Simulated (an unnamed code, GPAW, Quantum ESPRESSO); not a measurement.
# Bands by layer and vacuum level of the (110) face of bcc Ba (4-atom slab), part 6 of 7

Aim: the bands that angle-resolved photoemission would see on the (110) face of bcc Ba (4-atom slab), and the vacuum level. Spin–orbit coupling is left out of the bands unless a step names it.

unnamed code, Quantum ESPRESSO 7.5 and GPAW 26.7.0; DFT, LDA, plane-wave PAW, default files, scalar-relativistic (the session's first sound run).

So far, work function, upper face (eV): 2.56 in steps 3, 4 and 6.

**9. GPAW, plane waves**

This step: DFT, LDA, PAW datasets of GPAW, plane waves, scalar-relativistic (GPAW 26.7.0).

GPAW, with its own PAW datasets and plane waves, is a further check on the main run's cell.

run.py

```python
import json
import numpy as np
from ase import Atoms
from ase.parallel import paropen
from gpaw import GPAW, PW, FermiDirac, Mixer, MixerDif, setup_paths

atoms = Atoms(['Ba', 'Ba', 'Ba', 'Ba'],
              cell=[[4.341385, -0.0, 0.0], [-5.788514, 4.093097, 0.0], [0.0, 0.0, 24.634179]],
              scaled_positions=[[-0.0, 0.0, 0.703628], [-0.0, 0.5, 0.571947], [0.0, 0.0, 0.428053], [-0.0, 0.5, 0.296372]],
              pbc=(True, True, True))
params = dict(mode=PW(420),
              xc='LDA',
              kpts={'size': (14, 14, 1), 'gamma': True},
              occupations=FermiDirac(0.05),
              nbands=-14,
              maxiter=200,
              txt='gs.txt',
              mixer=Mixer(0.05, 8, 80))
atoms.calc = calc = GPAW(**params)
atoms.get_potential_energy()
ef = calc.get_fermi_level()
nk, ns = len(calc.get_ibz_k_points()), calc.get_number_of_spins()
out = dict(free=atoms.get_potential_energy(force_consistent=True), ef=ef, nel=calc.get_number_of_electrons(), cell=atoms.cell[:], frac=atoms.get_scaled_positions(wrap=False),
           eig=[[calc.get_eigenvalues(k, s) for k in range(nk)] for s in range(ns)], forces=atoms.get_forces(apply_constraint=False))
out['v'] = calc.get_electrostatic_potential().mean(axis=(0, 1))
out['site_potential'] = calc.get_atomic_electrostatic_potentials()
dos = calc.dos(shift_fermi_level=False)
e = ef + np.arange(-30, 12, 0.05)
out['e'], out['dos'] = e - ef, dos.raw_dos(e, width=0.15)
kpts = [[0.5, 0.0, 0.0], [0.458333, 0.0, 0.0], [0.416667, 0.0, 0.0], [0.375, 0.0, 0.0], ..., [0.025, 0.025, 0.0]]  # list cut here
bands = calc.fixed_density(kpts=kpts, symmetry='off', txt='bands.txt', convergence={'bands': -3})
out['band_e'] = [[bands.get_eigenvalues(k, s) for k in range(len(kpts))] for s in range(ns)]
bands.write('bands.gpw', mode='all')
with paropen('out.json', 'w') as f:
    json.dump(out, f, default=lambda a: a.tolist())
```

On the command line:

```sh
OMP_NUM_THREADS=1 mpirun -n 8 gpaw python run.py > run.log
```

Numbers of over 12 decimals in the logs are rounded to 6 here.

What it wrote:

```text
__  _  _
 | _ |_)|_||  |
 |__||  | ||/\| - 26.7.0

units:  Angstrom and eV
cores:  8
OpenMP: True

Versions:

Paths:

Git-hashes:

OMP_NUM_THREADS: 1

Environment variables:
  GPAW_CPUPY:          False
  GPAW_DEBUG:          False
  GPAW_MPI_BACKEND:    cgpaw
  GPAW_MPI_OPTIONS:    None
  GPAW_NO_C_EXTENSION: False
  GPAW_NO_GPU_MPI:     False
  GPAW_TRACE:          False
  GPAW_USE_GPUS:       False

Input parameters:
  mode=PW(ecut=420.0),
  kpts=MonkhorstPack(size=(14, 14, 1), gamma=True),
  maxiter=200,
  mixer=Pulay(name='pulay', nmaxold=8, beta=0.05, weight=80, sigma=0.015, g_ss=None),
  nbands=-14,
  occupations=Occupations(name='fermi-dirac', width=0.05, fixmagmom=False),
  xc=XC(name='LDA')

Diagonalizing LCAO Hamiltonian
Converting LCAO to pw mode

              Ba

         Ba

              Ba

         Ba

Atoms  # Å, Bohr magnetons
|   | symbol |         x |        y |         z |    initial magnetic moments |
|---|--------|-----------|----------|-----------|-----------------------------|
| 0 |     Ba |  0.000000 | 0.000000 | 17.333298 | ( 0.0000,  0.0000,  0.0000) |
| 1 |     Ba | -2.894257 | 2.046549 | 14.089445 | ( 0.0000,  0.0000,  0.0000) |
| 2 |     Ba |  0.000000 | 0.000000 | 10.544734 | ( 0.0000,  0.0000,  0.0000) |
| 3 |     Ba | -2.894257 | 2.046549 |  7.300881 | ( 0.0000,  0.0000,  0.0000) |

Unit cell  # Å
| periodic |         x |         y |         z |   lengths |     angles |
|----------|-----------|-----------|-----------|-----------|------------|
|      yes |  4.341385 | -0.000000 |  0.000000 |  4.341385 |  90.000000 |
|      yes | -5.788514 |  4.093097 |  0.000000 |  7.089453 |  90.000000 |
|      yes |  0.000000 |  0.000000 | 24.634179 | 24.634179 | 144.735614 |

Number of symmetries: 2
Symmetry operations  # r_c * U_cc + t_c -> r_c
|   | kind |            matrix            |
|---|------|------------------------------|
| 0 |  E   |  1, 0, 0,  0, 1, 0,  0, 0, 1 |
| 1 |  C2  | -1, 0, 0,  0,-1, 0,  0, 0, 1 |

BZ-sampling:
  Number of BZ points: 196
  Number of IBZ points: 100

  Monkhorst-Pack size: [14, 14, 1]
  Monkhorst-Pack shift: [0.035714, 0.035714, 0.0]

K-points  # in reciprocal-cell coordinates
|     |                                coordinates |     weight |
|-----|--------------------------------------------|------------|
|   0 | (  0.00000000,   0.00000000,   0.00000000) | 0.00510204 |
|   1 | (  0.00000000,   0.07142857,   0.00000000) | 0.01020408 |
|   2 | (  0.00000000,   0.14285714,   0.00000000) | 0.01020408 |
|   3 | (  0.00000000,   0.21428571,   0.00000000) | 0.01020408 |
|   4 | (  0.00000000,   0.28571429,   0.00000000) | 0.01020408 |
|   5 | (  0.00000000,   0.35714286,   0.00000000) | 0.01020408 |
|   6 | (  0.00000000,   0.42857143,   0.00000000) | 0.01020408 |
|   7 | (  0.00000000,   0.50000000,   0.00000000) | 0.00510204 |
|   8 | (  0.07142857,  -0.42857143,   0.00000000) | 0.01020408 |
|   9 | (  0.07142857,  -0.35714286,   0.00000000) | 0.01020408 |
| ... |                                            |            |
|  99 | (  0.50000000,   0.50000000,   0.00000000) | 0.00510204 |

Plane wave coefficients: 8593
Cutoff: 420.0 eV

Spin-components: 1 (collinear spins)
Bands:           34
Projectors:      24
Spin-degeneracy: 2
Datatype:        complex128

  Storage: CPU
  Wave functions: 467_459_200 bytes (58_432_400 per core)
  Projectors: 261_227_200 bytes (32_653_400 per core)

Parallelization:
  kpt:    8
  domain: 1
  band:   1

Density:
  Valence electrons: 40.0
  Components: 1
  Grid points: [ 21  35 120]
  Charge: 0.0  # |e|

Potential:
  Grid points: [ 21  35 120]

species:
  Ba:
    name:    Barium
    Z:       56.0
    valence: 10
    core:    46
    charge:  0.0  # [|e|]
    file:    Ba.LDA.gz
    compensation charges:
      type: gauss
      rc: 0.37  # [Å]
      lmax: 2
    cutoffs:
      filter: 2.06  # [Å]
      core: 2.33  # [Å]
    projectors
    | kind |    occ | energy [eV] | rcut [Å] |
    |------|--------|-------------|----------|
    |   5s |  2.000 |     -33.774 |    1.164 |
    |   6s |  2.000 |      -3.346 |    1.164 |
    |   5p |  6.000 |     -18.813 |    1.164 |
    |    p |        |       0.000 |    1.164 |
    |    d |        |       0.000 |    1.164 |
    |    d |        |      27.211 |    1.164 |

    Using partial waves for Ba as LCAO basis

Reference energy: -884431.094210  # eV

eigensolver:
  PPCG
  Converge bands: occupied
  niter=2

density mixing:
  Pulay-Mixer
  Linear mixing parameters: 0.05
  Old densities: 8
  Fourier metric: weight=80, sigma=0.015

occupation numbers:
  Fermi-Dirac:
    width: 0.0500  # eV

poisson solver:
  ecut: 3360.0  # eV

xc functional:
  name: None

convergence criteria:
- Maximum [total energy] change in last 3 cyles: 0.0005 eV / valence electron
- Maximum integral of absolute [dens]ity change: 0.0001 electrons / valence electron
- Maximum integral of absolute [eigenst]ate change: 4e-08 eV^2 / valence electron
maximum number of iterations: 200

SCF iterations
|iter     |      energy | eigst |  dens |
|---------|-------------|-------|-------|
|iter:   1|   -7.165180 | +0.27 |       |
|iter:   2|   -8.313579 | -0.76 | -1.20 |
|iter:   3|   -8.584483 | -1.37 | -1.19 |
|iter:   4|   -8.393320 | -2.32 | -1.19 |
|iter:   5|   -8.233570 | -3.08 | -1.29 |
|iter:   6|   -8.028343 | -2.63 | -1.40 |
|iter:   7|   -8.019236 | -2.93 | -1.65 |
|iter:   8|   -7.948440 | -3.30 | -1.65 |
|iter:   9|   -7.952641 | -3.87 | -2.06 |
|iter:  10|   -7.943417c| -4.16 | -2.01 |
|iter:  11|   -7.943601c| -5.04 | -2.45 |
|iter:  12|   -7.943198c| -5.58 | -2.53 |
|iter:  13|   -7.943086c| -6.05 | -2.73 |
|iter:  14|   -7.943015c| -6.06 | -2.89 |
|iter:  15|   -7.943033c| -7.07 | -3.34 |
|iter:  16|   -7.943029c| -6.76 | -3.47 |
|iter:  17|   -7.943040c| -7.60c| -3.81 |
|iter:  18|   -7.943039c| -8.10c| -3.98 |
|iter:  19|   -7.943039c| -8.26c| -4.17c|

Converged in 19 steps
Energy contributions relative to reference atoms: (reference = -884431.094210)

Energy contributions:
  Kinetic:          -0.937678
  Coulomb:           8.804848
  Zero:             -0.324836
  External:          0.000000
  Xc:              -15.463888
  Entropy:          -0.042971
  Spinorbit:         0.000000
  ----------------------------
  Free energy:      -7.964525
  Extrapolated:     -7.943039

dipole moment: (-35.014040, -49.517339, 0.000034)  # |e|*Ang

Fermi level: 1.761
Eigenvalues  # (at kpt = [0.000, 0.000, 0.000])
| band index |      eig [eV] | occ [0-2] |
|------------|---------------|-----------|
|          0 |       -27.402 |     2.000 |
|        ... |               |           |
|         12 |       -12.033 |     2.000 |
|         13 |       -11.974 |     2.000 |
|         14 |       -11.933 |     2.000 |
|         15 |       -11.932 |     2.000 |
|         16 |        -0.847 |     2.000 |
|         17 |        -0.392 |     2.000 |
|         18 |         0.297 |     2.000 |
|         19 |         0.746 |     2.000 |
|         20 |         2.178 |     0.000 |
|         21 |         2.212 |     0.000 |
|         22 |         2.354 |     0.000 |
|         23 |         2.499 |     0.000 |
|         24 |         3.017 |     0.000 |
|         25 |         3.080 |     0.000 |
|         26 |         3.409 |     0.000 |
|         27 |         3.500 |     0.000 |
|        ... |               |           |
|         33 |         4.786 |     0.000 |

No gap
No difference between direct/indirect transitions

Forces  # eV/Ang
|       x |       y |        z |
|---------|---------|----------|
| 0.00000 | 0.00000 |  0.03045 |  # Ba   0
| 0.00000 | 0.00000 | -0.17483 |  # Ba   1
| 0.00000 | 0.00000 |  0.17563 |  # Ba   2
| 0.00000 | 0.00000 | -0.03172 |  # Ba   3

```

Numbers from this step:

```
free energy               : -7.965 eV
Fermi energy              : 1.761 eV
work function, upper face : 2.561 eV
work function, lower face : 2.561 eV
DOS at the Fermi level    : 5.198 states/eV/cell
```

A(k,E), total over k along the path and E. Zero: Fermi level.

Ten even steps from '0' (0.0 eV⁻¹) to '9' (9.7 eV⁻¹), each cell a mean:
```
421023344333333344422233443333
442223555310111422222234555101
224545433567665444456555334677
356997666788888433469987667788
138642111111113644653221111111
774321000122223345564210000222
310121111124554222102211112235
000011222121000111000211221220
000002111210000000000021111200
000001222100000000000002222000
000000111000000000000001110000
000000000000000000000000000000
000000000000000000000000000000
000000000000000000000000000000
000000000000000000000000000000
000000000000000000000000000000
000000000000000000000000000000
000000000000000000000000000000
000000000000000000000000000000
000000000000000000000000000000
000000000000000000000000000000
000000000000000000000000000000
```
Columns: k along the path (Å⁻¹) from 0 to 4.72 (not evenly spaced); rows upwards: E (eV) from -7.7 to 2.13.

Peaks of A(k,E) at the labelled points: for each region the eleven nearest the zero at most, each over 6 % of that point's highest, and the highest may be left out; weight and spread sum the levels within three half widths or 0.3 eV, so near peaks share levels. Peaks of the spectral function, the first 40 of 110 rows:

| point | weight on | E (eV) | A (1/eV) | weight near the peak | rms spread of levels (eV) |
| --- | --- | --- | --- | --- | --- |
| (½,0) | total | -0.8 | 4.895 | 2 | 0.126 |
| (½,0) | total | -0.4 | 10.8 | 4 | 0.081 |
| (½,0) | total | -0.1 | 5.121 | 3 | 0.133 |
| (½,0) | total | 0.66 | 7.684 | 2 | 0.023 |
| (½,0) | total | 1.18 | 4.815 | 2 | 0.12 |
| (½,0) | total | 1.42 | 5.258 | 3 | 0.175 |
| (½,0) | total | 1.6 | 5.13 | 2 | 0.094 |
| (½,0) | total | 2.02 | 7 | 2 | 0.038 |
| (½,0) | top | -0.8 | 1.054 | 0.549 | 0.121 |
| (½,0) | top | -0.54 | 2.038 | 1.183 | 0.161 |
| (½,0) | top | -0.4 | 2.297 | 0.98 | 0.092 |
| (½,0) | top | -0.1 | 1.483 | 0.768 | 0.132 |
| (½,0) | top | 0.66 | 1.55 | 0.394 | 0.023 |
| (½,0) | top | 1.18 | 1.587 | 0.753 | 0.119 |
| (½,0) | top | 1.42 | 2.113 | 1.117 | 0.168 |
| (½,0) | top | 1.6 | 1.876 | 0.79 | 0.093 |
| (½,0) | top | 2.04 | 2.259 | 0.645 | 0.037 |
| (½,0) | middle | -0.8 | 1.338 | 0.432 | 0.118 |
| (½,0) | middle | -0.42 | 2.782 | 0.908 | 0.066 |
| (½,0) | middle | 0.66 | 2.795 | 0.75 | 0.023 |
| (½,0) | middle | 1.18 | 0.48 | 0.127 | 0.112 |
| (½,0) | middle | 1.62 | 0.603 | 0.155 | 0.082 |
| (½,0) | middle | 2.02 | 1.511 | 0.429 | 0.037 |
| Γ | total | -2.6 | 4.119 | 1 | 0 |
| Γ | total | -2.16 | 4.164 | 1 | 0 |
| Γ | total | -1.46 | 4.213 | 1 | 0 |
| Γ | total | -1.02 | 4.185 | 1 | 0 |
| Γ | total | 0.44 | 8.856 | 4 | 0.127 |
| Γ | total | 0.58 | 6.773 | 4 | 0.127 |
| Γ | total | 0.72 | 5.78 | 3 | 0.117 |
| Γ | total | 1.3 | 7.577 | 2 | 0.032 |
| Γ | total | 1.74 | 11 | 4 | 0.083 |
| Γ | top | -2.6 | 0.782 | 0.183 | 0 |
| Γ | top | -2.16 | 1.513 | 0.371 | 0 |
| Γ | top | -1.46 | 1.304 | 0.315 | 0 |
| Γ | top | -1.02 | 0.603 | 0.135 | 0 |
| Γ | top | 0.44 | 3.651 | 1.497 | 0.131 |
| Γ | top | 0.72 | 2.016 | 1.07 | 0.125 |
| Γ | top | 1.3 | 1.444 | 0.353 | 0.029 |
| Γ | top | 1.74 | 1.967 | 0.776 | 0.09 |

From the Fermi level. Planar mean, electrostatic potential against z:

| z (Å) | planar mean, electrostatic potential (eV) |
| --- | --- |
| 0.0 | 2.56 |
| 0.5 | 2.56 |
| 1.0 | 2.56 |
| 1.5 | 2.56 |
| 2.0 | 2.56 |
| 2.5 | 2.56 |
| 3.0 | 2.55 |
| 3.5 | 2.53 |
| 4.0 | 2.48 |
| 4.5 | 2.37 |
| 5.0 | 2.10 |
| 5.5 | 1.51 |
| 6.0 | 0.175 |
| 6.5 | -3.55 |
| 7.0 | -13.6 |
| 7.5 | -15.7 |
| 8.0 | -4.58 |
| 8.5 | 0.182 |
| 9.0 | 1.09 |
| 9.5 | -0.637 |
| 10.0 | -7.47 |
| 10.5 | -17.4 |
| 11.0 | -9.57 |
| 11.5 | -1.33 |
| 12.0 | 1.26 |
| 12.5 | 1.50 |
| 13.0 | -0.306 |
| 13.5 | -6.58 |
| 14.0 | -17.1 |
| 14.5 | -10.6 |
| 15.0 | -1.74 |
| 15.5 | 0.925 |
| 16.0 | 0.690 |
| 16.5 | -2.70 |
| 17.0 | -12.7 |
| 17.5 | -16.3 |
| 18.0 | -5.56 |
| 18.5 | -0.449 |
| 19.0 | 1.26 |
| 19.5 | 1.98 |
| 20.0 | 2.31 |
| 20.5 | 2.46 |
| 21.0 | 2.52 |
| 21.5 | 2.55 |
| 22.0 | 2.55 |
| 22.5 | 2.56 |
| 23.0 | 2.56 |
| 23.5 | 2.56 |
| 24.0 | 2.56 |
| 24.5 | 2.56 |

The DOS has structure finer than the step of the table below, so its rows give means over 0.5 eV, whole bins alone (the curve runs from -15.9 to 1.7 eV). Peaks (eV: height): -14.40: 29.9, -13.90: 30.1, 0.60: 16.2.

Table of DOS by E, zero at the Fermi level; means over each step:

E (eV), DOS (states/eV/cell) and a bar:
```
    -15.5        0.0 
    -15.0        0.0 
    -14.5       16.4 ###################
    -14.0       26.2 ##############################
    -13.5        5.4 ######
    -13.0        0.0 
    -12.5        0.0 
    -12.0        0.0 
    -11.5        0.0 
    -11.0        0.0 
    -10.5        0.0 
    -10.0        0.0 
     -9.5        0.0 
     -9.0        0.0 
     -8.5        0.0 
     -8.0        0.0 
     -7.5        0.0 
     -7.0        0.0 
     -6.5        0.0 
     -6.0        0.0 
     -5.5        0.0 
     -5.0        0.0 
     -4.5        0.0 
     -4.0        0.0 
     -3.5        0.0 
     -3.0        0.0 
     -2.5        0.4 
     -2.0        1.0 #
     -1.5        1.6 ##
     -1.0        3.5 ####
     -0.5        6.3 #######
      0.0        5.8 #######
      0.5       12.8 ###############
      1.0       11.9 ##############
```

Levels are drawn here with a half width of 0.08 eV, so heights of A(k,E) don't compare between steps with other widths.

(Continued in part 7 of 7.)

[Logs are printed without paths, hosts, clocks, repeated set-up lines and the standing remarks that a program may print on its own settings, such as how far it seeks lower states.]

[Hosts, paths, dates, database ids (printed as entryN), source tags and the programs' standing remarks are cut or masked in the printed files.]

[Maps of the electrostatic potential energy from the unnamed code leave out the sawtooth potential of an applied field or a dipole correction, so their vacuum need not be flat; work functions include it.]
